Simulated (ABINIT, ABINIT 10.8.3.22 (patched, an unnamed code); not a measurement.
# BP (P6_3mc): one start, several treatments of the self-energy

How much does the gap of BP (P6_3mc) depend on the approximation to the self-energy?

Program: ABINIT 10.8.3.22 (patched build). Level of theory: LDA and many-body steps on it, plane waves. Results are calculated unless marked as measured.

### 1. The structure

Symmetry: P6_3mc, No. 186, hexagonal system. Conventional cell: a = 3.188 Å, b = 3.188 Å, c = 5.290 Å, α = 90.00°, β = 90.00°, γ = 120.00°. B has 4 P at 1.96 to 1.98 Å nearest. Nearest to P lie 4 B at 1.96 to 1.98 Å. Farther neighbours are not listed.

The cell and positions are those that the Materials Project relaxed with its own functionals (PBE, PBE+U or r2SCAN), kept fixed. This is not the form that BP usually takes at ambient conditions.

### 2. Empty states on the mesh, 3×3×2 mesh, 123 bands

This step: ABINIT 10.8.3.22 (patched build); DFT, LDA, plane waves, norm-conserving pseudopotentials.

The sums over transitions need many empty states on a uniform mesh; this step solves for them.

run.abi reads:

```
acell 3*1.0 Angstrom
rprim 
  3.188315636131 0.000000000018 0.000000000000
  -1.594157818081 2.761162336164 0.000000000000
  0.000000000000 0.000000000000 5.290073530000
ntypat 2
znucl 5 15
natom 4
typat 1 1 2 2
xred 
  0.666666666667 0.333333333333 0.500407340000
  0.333333333333 0.666666666667 0.000407340000
  0.666666666667 0.333333333333 0.874592660000
  0.333333333333 0.666666666667 0.374592660000
pp_dirpath "pseudos"
pseudos "B.upf, P.upf"
ecut 34
ngkpt 3 3 2
nshiftk 1
shiftk 0 0 0
kptopt 1
chksymbreak 0
iscf -2
irdden 1
istwfk *1
nband 123
nbdbuf 10
tolwfr 1e-09
nstep 60
prtvol 0
indata_prefix "in"
outdata_prefix "out"
tmpdata_prefix "tmp"
```

On the command line:

```
$ abinit run.abi > log
```

Numbers of over 12 decimals in the logs are rounded to 6 here.

The log of the run:

```text
.Version 10.8.3.22 of ABINIT. v10.8.2 released Aug 2026.

 Symmetries : space group P6_3 m c (#186); Bravais hP (primitive hexag.)
[... echo of the input left out ...]
== DATASET  1 ==================================================================
-   mpi_nproc: 1, omp_nthreads: -1 (-1 if OMP is not activated)

--- !DatasetInfo
iteration_state: {dtset: 1, }
dimensions: {natom: 4, nkpt: 6, mband: 123, nsppol: 1, nspinor: 1, nspden: 1, mpw: 2994, }
cutoff_energies: {ecut:  34.0, pawecutdg:  -1.0, }
[...]
3.23620    3.23620    3.24176    3.32329    3.32329    3.35372    3.35372    3.40668
   3.40668    3.42936    3.43548    3.44565    3.48049    3.48049    3.56261    3.57051
   3.57104    3.59598    3.60025
 prteigrs : prtvol=0 or 1, do not print more k-points.

== END DATASET(S) ==============================================================
================================================================================

 -outvars: echo values of variables after computation  --------
            nband         123
             nkpt           6
          spgroup         186
 [... the other variables as echoed above ...]

 Calculation completed.
```

It took 50 s on 1 MPI rank of Intel Xeon 6975P-C (Granite Rapids), shared host; peak memory 0.1 GiB.

Numbers from this step:

```
gap                                                           : 0.9249 eV
k of the valence top                                          : 0, 0, 0
k of the conduction bottom                                    : 0.3333, 0.3333, 0
least direct gap                                              : 2.730 eV
k points computed                                             : 6
lowest point of the top converged band, above the valence top : 79.1215 eV
```

On this mesh the gap is 0.925 eV.

The density comes from a self-consistent run that is not shown.

### 3. Screening, 3×3×2 mesh, 51 bands, screening to 114.3 eV

The RPA dielectric matrix is built and inverted for each q.

This step: RPA screening on LDA, plane waves, norm-conserving pseudopotentials.

run.abi, as its differences from that of step 2:

```diff
@@ -22,10 +22,11 @@
 chksymbreak 0
-iscf -2
-irdden 1
 istwfk *1
-nband 123
-nbdbuf 10
-tolwfr 1e-09
-nstep 60
-prtvol 0
+occopt 1
+irdwfk 1
+optdriver 3
+nband 51
+ecuteps 4.2
+inclvkb 2
+awtr 1
+symchi 1
 indata_prefix "in"
```

On the command line:

```
$ abinit run.abi > log
```

The log of the run:

```text
.Version 10.8.3.22 of ABINIT. v10.8.2 released Aug 2026.

 Symmetries : space group P6_3 m c (#186); Bravais hP (primitive hexag.)
[... echo of the input left out ...]
== DATASET  1 ==================================================================
-   mpi_nproc: 1, omp_nthreads: -1 (-1 if OMP is not activated)

--- !DatasetInfo
iteration_state: {dtset: 1, }
dimensions: {natom: 4, nkpt: 6, mband: 51, nsppol: 1, nspinor: 1, nspden: 1, mpw: 2994, }
cutoff_energies: {ecut:  34.0, pawecutdg:  -1.0, }
electrons: {nelect:   1.60000000E+01, charge:   0.00000000E+00, occopt:   1.00000000E+00, tsmear:   1.00000000E-02, }

 SCREENING: Calculation of the susceptibility and dielectric matrices

 Based on a program developped by R.W. Godby, V. Olevano, G. Onida, and L. Reining.
 Incorporated in ABINIT by V. Olevano, G.-M. Rignanese, and M. Torrent.
.Using double precision arithmetic ; gwpc =  8

[... cell and pseudopotentials left out ...]
--------------------------------------------------------------------------------

 ==== K-mesh for the wavefunctions ====
 Number of points in the irreducible wedge :     6
[... list of points left out ...]
 Together with 12 symmetry operations and time-reversal symmetry
 yields    18 points in the full Brillouin Zone.

 ==== Q-mesh for the screening function ====
 Number of points in the irreducible wedge :     6
[... list of points left out ...]
 Together with 12 symmetry operations and time-reversal symmetry
 yields    18 points in the full Brillouin Zone.

 setmesh: FFT mesh size selected  =    20x   20x   36
          total number of points  =        14400

 vcoul_init : cutoff-mode = AUXILIARY_FUNCTION
 q-points for optical limit:   1
     1)      0.000010    0.000020    0.000030

- screening: taking advantage of time-reversal symmetry
- Maximum band index for partially occupied states nbvw = 8
- Remaining bands to be divided among processors   nbcw = 43
- Number of bands treated by each node ~43

 Number of electrons calculated from density =   16.0000; Expected =   16.0000
 average of density, n =  0.050911
 r_s =    1.6738
 omega_plasma =   21.7651 [eV]

 calculating chi0 at frequencies [eV] :
  1    0.000000E+00    0.000000E+00
  2    0.000000E+00    2.176506E+01

--------------------------------------------------------------------------------
  q-point number  1        q = ( 0.000000, 0.000000, 0.000000) [r.l.u.]
--------------------------------------------------------------------------------
[... chi0 elements left out ...]
 For q-point:  0.000010 0.000020 0.000030
  dielectric constant =  12.9209
  dielectric constant without local fields =  14.2833

  Average fulfillment of the sum rule on Im[epsilon] for q-point    1 :     65.77  [%]
[... wings left out ...]
  q-point number  2        q = ( 0.333333, 0.000000, 0.000000) [r.l.u.]
--------------------------------------------------------------------------------
[... chi0 elements left out ...]
  Average fulfillment of the sum rule on Im[epsilon] for q-point    2 :     73.97  [%]

 [... 4 further q-points ...]
```

Wall time 7.6 s (1 MPI rank); peak memory 0.15 GiB.

Numbers from this step:

| Quantity | Value |
| --- | --- |
| ε∞ with local fields, on this mesh, along the program's q direction | 12.92 |
| the same without local fields | 14.28 |
| plasma frequency | 21.77 eV |
| plane waves in the screening matrix | 135 |

Local fields lower ε∞ by 10 %. On a Γ-centred mesh this coarse the value itself is usually too large, while a short band sum pulls it down.

### 4. G0W0, Godby-Needs plasmon pole

The self-energy is evaluated for the states that the input lists, and the levels follow from it, in one-shot runs by the linearised quasiparticle equation.

This step: G0W0 on LDA, plane waves, norm-conserving pseudopotentials.

run.abi, as its differences from that of step 3:

```diff
@@ -25,8 +25,17 @@
 irdwfk 1
-optdriver 3
+optdriver 4
 nband 51
+gwcalctyp 0
+ecutsigx 34
+symsigma 1
+nkptgw 2
+kptgw 
+  0.0000000000 0.0000000000 0.0000000000
+  0.3333333333 0.3333333333 0.0000000000
+bdgw 
+  7 10
+  6 11
 ecuteps 4.2
-inclvkb 2
-awtr 1
-symchi 1
+irdscr 1
+ppmodel 1
 indata_prefix "in"
```

On the command line:

```
$ abinit run.abi > log
```

The log of the run:

```text
.Version 10.8.3.22 of ABINIT. v10.8.2 released Aug 2026.

 Symmetries : space group P6_3 m c (#186); Bravais hP (primitive hexag.)
[... echo of the input left out ...]
== DATASET  1 ==================================================================
-   mpi_nproc: 1, omp_nthreads: -1 (-1 if OMP is not activated)

--- !DatasetInfo
iteration_state: {dtset: 1, }
dimensions: {natom: 4, nkpt: 6, mband: 51, nsppol: 1, nspinor: 1, nspden: 1, mpw: 2994, }
cutoff_energies: {ecut:  34.0, pawecutdg:  -1.0, }
electrons: {nelect:   1.60000000E+01, charge:   0.00000000E+00, occopt:   1.00000000E+00, tsmear:   1.00000000E-02, }

 SIGMA: Calculation of the GW corrections

 Based on a program developped by R.W. Godby, V. Olevano, G. Onida, and L. Reining.
 Incorporated in ABINIT by V. Olevano, G.-M. Rignanese, and M. Torrent.
.Using double precision arithmetic ; gwpc =  8

[... cell and pseudopotentials left out ...]
--------------------------------------------------------------------------------

 ==== K-mesh for the wavefunctions ====
 Number of points in the irreducible wedge :     6
[... list of points left out ...]
 Together with 12 symmetry operations and time-reversal symmetry
 yields    18 points in the full Brillouin Zone.

 ==== Q-mesh for screening function ====
 Number of points in the irreducible wedge :     6
[... list of points left out ...]
 Together with 12 symmetry operations and time-reversal symmetry
 yields    18 points in the full Brillouin Zone.

 vcoul_init : cutoff-mode = AUXILIARY_FUNCTION
 q-points for optical limit:   1
     1)      0.000010    0.000020    0.000030
 setmesh: FFT mesh size selected  =    27x   27x   54
          total number of points  =        39366

 Number of electrons calculated from density =   16.0000; Expected =   16.0000
 average of density, n =  0.050911
 r_s =    1.6738
 omega_plasma =   21.7651 [eV]

 === KS Band Gaps ===
  >>>> For spin  1
   Minimum direct gap =   2.7295 [eV], located at k-point      :   0.0000  0.0000  0.0000
   Fundamental gap    =   0.9250 [eV], Top of valence bands at :   0.0000  0.0000  0.0000
                                       Bottom of conduction at :   0.3333  0.3333  0.0000
 SIGMA fundamental parameters:
 PLASMON POLE MODEL  1
 number of plane-waves for SigmaX                 2973
 number of plane-waves for SigmaC and W            135
 number of plane-waves for wavefunctions          2973
 number of bands                                    51
 number of independent spin polarizations            1
 number of spinorial components                      1
 number of k-points in IBZ                           6
 number of q-points in IBZ                           6
 number of symmetry operations                      12
 number of k-points in BZ                           18
 number of q-points in BZ                           18
 number of frequencies for dSigma/dE                 9
 frequency step for dSigma/dE [eV]                0.25
 number of omega for Sigma on real axis              0
 max omega for Sigma on real axis  [eV]           0.00
 zcut for avoiding poles [eV]                     0.10

 EPSILON^-1 parameters (SCR file):
 dimension of the eps^-1 matrix on file            135
 dimension of the eps^-1 matrix used               135
 number of plane-waves for wavefunctions          2973
 number of bands                                    51
 number of q-points in IBZ                           6
 number of frequencies                               2
 number of real frequencies                          1
 number of imag frequencies                          1

 matrix elements of self-energy operator (all in [eV])

 Perturbative Calculation

--- !SelfEnergy_ee
iteration_state: {dtset: 1, }
kpoint     : [   0.000,    0.000,    0.000, ]
spin       : 1
KS_gap     :    2.730
QP_gap     :    3.547
Delta_QP_KS:    0.817
data: !SigmaeeData |
     Band     E0 <VxcDFT>   SigX SigC(E0)      Z dSigC/dE  Sig(E)    E-E0       E
        7   7.603 -13.385 -15.355   1.987   0.797  -0.255 -13.371   0.014   7.617
        8   7.603 -13.385 -15.355   1.987   0.797  -0.255 -13.371   0.014   7.617
        9  10.332 -11.841  -6.800  -4.003   0.801  -0.249 -11.009   0.831  11.164
       10  10.332 -11.841  -6.800  -4.003   0.801  -0.249 -11.009   0.831  11.164

--- !SelfEnergy_ee
iteration_state: {dtset: 1, }
kpoint     : [   0.333,    0.333,    0.000, ]
spin       : 1
KS_gap     :    5.738
QP_gap     :    6.642
Delta_QP_KS:    0.903
data: !SigmaeeData |
     Band     E0 <VxcDFT>   SigX SigC(E0)      Z dSigC/dE  Sig(E)    E-E0       E
        6   2.580 -12.132 -15.354   3.015   0.774  -0.291 -12.293  -0.160   2.419
        7   2.580 -12.132 -15.354   3.015   0.774  -0.291 -12.293  -0.160   2.419
        8   2.790 -12.129 -15.324   2.949   0.778  -0.285 -12.321  -0.191   2.598
        9   8.528 -10.277  -5.701  -3.706   0.818  -0.222  -9.565   0.712   9.240
       10  14.875 -12.471  -5.829  -5.265   0.775  -0.290 -11.404   1.068  15.943
       11  14.875 -12.471  -5.829  -5.265   0.775  -0.290 -11.404   1.068  15.943

== END DATASET(S) ==============================================================
================================================================================

 -outvars: echo values of variables after computation  --------
           etotal      0.0000000000E+00
            nband          51
             nkpt           6
          spgroup         186
 [... the other variables as echoed above ...]

 Calculation completed.
```

Wall time 4.8 s (1 MPI rank); peak memory 0.15 GiB.

Numbers from this step:

- G0W0 gap on the points computed: 1.623 eV
- starting gap on the mesh: 0.9249 eV
- k of the valence top: 0, 0, 0
- k of the conduction bottom: 0.3333, 0.3333, 0
- Z at the valence top: 0.797
- Z at the conduction bottom: 0.818
- least direct G0W0 gap on the computed points: 3.547 eV

The gap on the mesh goes from 0.92 eV to 1.62 eV, a correction of +0.70 eV.

### 5. G0W0, Hybertsen-Louie plasmon pole

run.abi, as its differences from that of step 4:

```diff
@@ -39,3 +39,3 @@
 irdscr 1
-ppmodel 1
+ppmodel 2
 indata_prefix "in"
```

On the command line:

```
$ abinit run.abi > log
```

The log of the run:

```text
.Version 10.8.3.22 of ABINIT. v10.8.2 released Aug 2026.

 Symmetries : space group P6_3 m c (#186); Bravais hP (primitive hexag.)
[... echo of the input left out ...]
== DATASET  1 ==================================================================
-   mpi_nproc: 1, omp_nthreads: -1 (-1 if OMP is not activated)

--- !DatasetInfo
iteration_state: {dtset: 1, }
dimensions: {natom: 4, nkpt: 6, mband: 51, nsppol: 1, nspinor: 1, nspden: 1, mpw: 2994, }
cutoff_energies: {ecut:  34.0, pawecutdg:  -1.0, }
electrons: {nelect:   1.60000000E+01, charge:   0.00000000E+00, occopt:   1.00000000E+00, tsmear:   1.00000000E-02, }

 SIGMA: Calculation of the GW corrections

 Based on a program developped by R.W. Godby, V. Olevano, G. Onida, and L. Reining.
 Incorporated in ABINIT by V. Olevano, G.-M. Rignanese, and M. Torrent.
.Using double precision arithmetic ; gwpc =  8

[... cell and pseudopotentials left out ...]
--------------------------------------------------------------------------------

 ==== K-mesh for the wavefunctions ====
 Number of points in the irreducible wedge :     6
[... list of points left out ...]
 Together with 12 symmetry operations and time-reversal symmetry
 yields    18 points in the full Brillouin Zone.

 ==== Q-mesh for screening function ====
 Number of points in the irreducible wedge :     6
[... list of points left out ...]
 Together with 12 symmetry operations and time-reversal symmetry
 yields    18 points in the full Brillouin Zone.

 vcoul_init : cutoff-mode = AUXILIARY_FUNCTION
 q-points for optical limit:   1
     1)      0.000010    0.000020    0.000030
 setmesh: FFT mesh size selected  =    27x   27x   54
          total number of points  =        39366

 Number of electrons calculated from density =   16.0000; Expected =   16.0000
[...]
number of omega for Sigma on real axis              0
 max omega for Sigma on real axis  [eV]           0.00
 zcut for avoiding poles [eV]                     0.10

 EPSILON^-1 parameters (SCR file):
 dimension of the eps^-1 matrix on file            135
 dimension of the eps^-1 matrix used               135
 number of plane-waves for wavefunctions          2973
 number of bands                                    51
 number of q-points in IBZ                           6
 number of frequencies                               2
 number of real frequencies                          1
 number of imag frequencies                          1

 matrix elements of self-energy operator (all in [eV])

 Perturbative Calculation

--- !SelfEnergy_ee
iteration_state: {dtset: 1, }
kpoint     : [   0.000,    0.000,    0.000, ]
spin       : 1
KS_gap     :    2.730
QP_gap     :    3.574
Delta_QP_KS:    0.845
data: !SigmaeeData |
     Band     E0 <VxcDFT>   SigX SigC(E0)      Z dSigC/dE  Sig(E)    E-E0       E
        7   7.603 -13.385 -15.355   1.837   0.814  -0.229 -13.493  -0.108   7.495
        8   7.603 -13.385 -15.355   1.837   0.814  -0.229 -13.493  -0.108   7.495
        9  10.332 -11.841  -6.800  -4.140   0.818  -0.222 -11.104   0.737  11.069
[...]
--- !SelfEnergy_ee
iteration_state: {dtset: 1, }
kpoint     : [   0.333,    0.333,    0.000, ]
spin       : 1
KS_gap     :    5.738
QP_gap     :    6.724
Delta_QP_KS:    0.985
data: !SigmaeeData |
     Band     E0 <VxcDFT>   SigX SigC(E0)      Z dSigC/dE  Sig(E)    E-E0       E
[...]
10  14.875 -12.471  -5.829  -5.265   0.806  -0.241 -11.362   1.109  15.984
       11  14.875 -12.471  -5.829  -5.265   0.806  -0.241 -11.362   1.109  15.984

== END DATASET(S) ==============================================================
================================================================================

 -outvars: echo values of variables after computation  --------
           etotal      0.0000000000E+00
            nband          51
             nkpt           6
          spgroup         186
 [... the other variables as echoed above ...]

 Calculation completed.
```

Elapsed: 4.3 s, on 1 MPI rank; peak memory 0.15 GiB.

This step gave:

```
G0W0 gap on the points computed              : 1.611 eV
starting gap on the mesh                     : 0.9249 eV
k of the valence top                         : 0, 0, 0
k of the conduction bottom                   : 0.3333, 0.3333, 0
Z at the valence top                         : 0.814
Z at the conduction bottom                   : 0.831
least direct G0W0 gap on the computed points : 3.574 eV
```

Against G0W0 in ABINIT (3×3×2 mesh, 51 bands, screening to 114.3 eV, Godby-Needs plasmon pole), the gap moves by −0.012 eV.

### 6. G0W0, Engel-Farid plasmon pole

run.abi, as its differences from that of step 5:

```diff
@@ -39,3 +39,3 @@
 irdscr 1
-ppmodel 2
+ppmodel 4
 indata_prefix "in"
```

On the command line:

```
$ abinit run.abi > log
```

The log of the run:

```text
.Version 10.8.3.22 of ABINIT. v10.8.2 released Aug 2026.

 Symmetries : space group P6_3 m c (#186); Bravais hP (primitive hexag.)
[... echo of the input left out ...]
== DATASET  1 ==================================================================
-   mpi_nproc: 1, omp_nthreads: -1 (-1 if OMP is not activated)

--- !DatasetInfo
iteration_state: {dtset: 1, }
dimensions: {natom: 4, nkpt: 6, mband: 51, nsppol: 1, nspinor: 1, nspden: 1, mpw: 2994, }
cutoff_energies: {ecut:  34.0, pawecutdg:  -1.0, }
[...]
Band     E0 <VxcDFT>   SigX SigC(E0)      Z dSigC/dE  Sig(E)    E-E0       E
[...]
10  14.875 -12.471  -5.829  -5.314   0.794  -0.260 -11.417   1.054  15.930
       11  14.875 -12.471  -5.829  -5.314   0.794  -0.260 -11.417   1.054  15.930

== END DATASET(S) ==============================================================
================================================================================

 -outvars: echo values of variables after computation  --------
           etotal      0.0000000000E+00
            nband          51
             nkpt           6
          spgroup         186
 [... the other variables as echoed above ...]

 Calculation completed.
```

Run time: 2.4 s. Hardware: 1 MPI rank; peak memory 0.15 GiB.

This step gave:

* G0W0 gap on the points computed: 1.640 eV
* starting gap on the mesh: 0.9249 eV
* k of the valence top: 0, 0, 0
* k of the conduction bottom: 0.3333, 0.3333, 0
* least direct G0W0 gap on the computed points: 3.59 eV

Against G0W0 in ABINIT (3×3×2 mesh, 51 bands, screening to 114.3 eV, Godby-Needs plasmon pole), the gap moves by +0.017 eV.

(Continued in part 2 of 2.)

[Paths, hosts, dates, memory and timing lines, banners, echoed tables and standing remarks are left out of the program output.]

[Logs are printed without paths, hosts, clocks, repeated set-up lines and the standing remarks that a program may print on its own settings, such as how far it seeks lower states.]

[Runs of the session that timed out or met a known fault of the program may be left out.]

[Hosts, paths, dates, database ids (printed as entryN), source tags and the programs' standing remarks are cut or masked in the printed files.]

[G0W0 gaps are taken among the corrected bands and points alone; a level outside them can change the order at an edge.]

[Where the unnamed code stands beside ABINIT at settings called matched, ABINIT's density can come from a denser mesh and the files from another edition; pairs whose starting gaps differed by over 0.03 eV were left out, so agreement reads better than it is.]
